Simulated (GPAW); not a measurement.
# SnSe₂: fall of the electronic dielectric constant along z under a scissors shift, from one effective oscillator

## Problem

SnSe₂ in the space group P-3m1 is a layered semiconductor with an indirect gap. Its electronic dielectric constant, with the ions held fixed, sets the refractive index in the transparent range and the electronic part of the screening of charges. For a field along z, it describes the response across the layers.

Density functional theory in the local density approximation (LDA) usually places the empty bands too low. A common remedy, the scissors correction, raises them all by one energy Δ. This also changes the dielectric constant, and it is useful to know by how much before the response calculation is repeated. Here the estimate uses only the unshifted spectrum. The starting structure of one or more of the runs came from the Crystallography Open Database.

| quantity | symbol | value | unit | origin |
| --- | --- | --- | --- | --- |
| origin of the cell | cell | measured (diffraction) | – | structure |
| k-point mesh of the calculation | k | 18×18×12 | – | setting of the run |
| Lorentzian broadening of the spectrum | η | 0.1 | eV | setting of the run |
| least direct gap on the mesh | E_g^dir | 0.8802 | eV | computed [1] |
| scissors shift | Δ | 1 | eV | chosen condition |
| static ε₁, unshifted, without local fields | ε(0) | 12.298 | – | computed [2] |
| photon energy below the edge | E_b | 0.4503 | eV | chosen condition |
| ε₁ there, unshifted | ε(E_b) | 12.723 | – | computed [2] |
| static ε₁, unshifted, with local fields (RPA) | ε_LF(0) | 9.292 | – | computed [2] |

[1] Computed: GPAW 26.7.0, DFT, LDA, plane-wave PAW (GPAW data sets), scalar-relativistic, bands on a dense mesh at fixed density.

[2] Computed: GPAW 26.7.0, DFT, LDA, plane-wave PAW (GPAW data sets), scalar-relativistic, linear-response TDDFT, optical limit.

(a) How does a rigid shift change the contribution of each transition to the static constant, and what is the lowest value the constant can take without local fields?

(b) Which single oscillator energy reproduces the rise of ε₁ between zero and E_b?

(c) What are the shifted constants without and with local fields, and by what fraction does the refractive index fall?

(d) How do the estimates compare with calculations on the shifted bands, and what causes the difference?

## Shifted denominators and the bound at the edge

A static field mixes empty states c into filled states v at the same k. Second-order perturbation theory for independent electrons, with both spins counted and local fields neglected, gives in Gaussian units

ε(0) − 1 = (16πe²/(N_k V)) Σ |⟨c|z|v⟩|²/(E_c − E_v)

The sum runs over k, v and c; N_k is the number of k points and V the cell volume. The scissors operator leaves the orbitals unchanged, and with them the position matrix elements. Only the denominators change, from E_cv to E_cv + Δ, so each contribution is multiplied by

E_cv/(E_cv + Δ)

The absorptive part ε₂ moves up in energy with its height kept. The velocity matrix elements must then grow, since v_cv = iω_cv z_cv. Holding them fixed would break this link and give the cube of the factor.

The factor is smallest for the lowest transition. Because the transitions are vertical, the direct gap matters here, not the smaller indirect one. Putting all the strength at this edge gives the lower bound:

ε_min = 1 + (ε(0) − 1) E_g^dir/(E_g^dir + Δ)

ε_min = 1 + (12.298 − 1) × 0.8802 eV/(0.8802 eV + 1.000 eV) = 1 + 9.944/1.880 = 6.289

## The oscillator energy from the dispersion

The central approximation replaces the whole spectrum by one oscillator:

ε(E) − 1 = (ε(0) − 1) E₀²/(E₀² − E²)

The ratio of the values at zero and at E_b fixes E₀:

q = (ε(0) − 1)/(ε(E_b) − 1) = (12.298 − 1)/(12.723 − 1) = 0.96375

E₀ = E_b/√(1 − q) = 0.4503 eV/√(1 − 0.96375) = 2.37 eV

This lies well above the direct gap, as it should for strength spread over a range of transitions.

## The shifted constants and the refractive index

The oscillator moves from E₀ to E₀ + Δ, which gives the scaling factor

f = E₀/(E₀ + Δ) = 2.37 eV/(2.37 eV + 1.000 eV) = 0.7033

Without local fields,

ε_Δ(0) = 1 + (12.298 − 1) × 0.7033 = 8.946

Local fields arise because the induced charge varies within the cell. Using the same factor for the constant that includes them is a further assumption:

ε_Δ,LF(0) = 1 + (9.292 − 1) × 0.7033 = 6.832

The refractive index is n = √ε, so its relative fall is

−δn/n = 100 % × (1 − √(6.832/9.292)) = 14 %

| step | symbol | value | unit |
| --- | --- | --- | --- |
| ratio of the susceptibilities | q | 0.96375 | – |
| oscillator energy | E_0 | 2.37 | eV |
| scaling factor | f | 0.7033 | – |
| shifted dielectric constant, no local fields | ε_Δ(0) | 8.946 | – |
| shifted constant with local fields, same factor | ε(Δ,LF)(0) | 6.832 | – |
| relative fall of the refractive index | -δn/n | 14 | % |
| lower bound: all strength at the edge | ε_min | 6.289 | – |

## Comparison with the shifted bands

The references are linear-response calculations on the LDA bands with the empty states shifted. They are not measurements.

| quantity | by hand | reference | unit | hand value less reference |
| --- | --- | --- | --- | --- |
| without local fields, against the sum over states with shifted bands | 8.946 | 9.551 (a) | – | −0.61 (−6.3 %) |
| with local fields, against the RPA calculation with shifted bands | 6.832 | 7.250 (a) | – | −0.42 (−5.8 %) |

(a) Full calculation, as in [2].

Both estimates are about 6 % too low. The error in the fall itself is larger. With local fields, the estimated fall is about 2.5 and the calculated one about 2.0; without them, the values are about 3.4 and 2.7. Before rounding, the oscillator overstates the fall by about a fifth in each case, and the 14 % for the index is too large in similar proportion.

The sign of the miss without local fields follows from the derivation. Let u = 1/E_cv, and let ⟨…⟩ be an average weighted by each transition's share of ε(0) − 1. At low photon energy, the dispersion gives 1/E₀² = ⟨u²⟩, whereas the shift requires ⟨1/(1 + Δu)⟩. Since this function is convex in u, and ⟨u⟩ cannot exceed √⟨u²⟩,

⟨1/(1 + Δu)⟩ ≥ 1/(1 + Δ⟨u⟩) ≥ 1/(1 + Δ/E₀) = f

One oscillator fitted to the dispersion therefore exaggerates the fall whenever the strength is spread in energy. The finite E_b adds weight near the edge and acts in the same direction.

The size of the miss shows how much this matters. A relative change in E₀ enters f with a weight of about 0.3, so the missing 8 % or so in ε − 1 means that E₀ is too low by roughly a quarter for this purpose. The broadening changes the static value by only about η²/E₀², or 0.2 %. It also slightly damps the rise of ε₁ below the edge, which makes the fitted E₀ higher, not lower, so it cannot explain the miss.

With local fields, the inequality no longer guarantees the sign. In the full calculations, the local-field reduction shrinks from about 3.0 to about 2.3, by roughly a quarter, much as ε − 1 itself does. This shows that the common factor works here, though not that it must work in other layered crystals.

## What the estimate can be used for

For this shift, the electronic constant along z falls by about 2.5 in the oscillator estimate and by about 2.0 in the full calculation with local fields. The estimate is good enough to judge whether a scissors correction matters, but too coarse for a refractive index needed to one per cent: since n = √ε, an error of about 6 % in the constant becomes about 3 % in the index.

The shift of 1 eV is a chosen value, not a computed self-energy. Near it, a change of 0.1 eV in Δ moves the estimated constant with local fields by about 0.2. The attraction between electron and hole, absent from both estimate and reference, would raise the constant again. Agreement between the two therefore does not establish the value for a real crystal.

## A neighbouring quantity

The same law gives the rise of ε₁ with photon energy after the shift, with the oscillator now at E₀ + Δ. Comparing that rise with a calculation on the shifted bands would test how the strength is distributed, because dispersion weights the lowest transitions more heavily than the static constant does.

Wall times in the study that this comes from, which may hold more runs than are used here (GPAW, LDA, SnSe2, 3 atoms, cutoff 450 eV), all on 1 thread of Arm Neoverse V1, shared host:

| run | k-mesh | local-field cutoff | runs | wall time |
| --- | --- | --- | --- | --- |
| SCF | 9×9×4 | – | 1 | 19 s |
| states at fixed density | 18×18×12 | – | 1 | 12 min |
| dielectric function | 18×18×12 | 60 eV | 2 | 1.8 min each |

Each time is that of one step. Some steps read the files of earlier runs, which need not all be listed here.
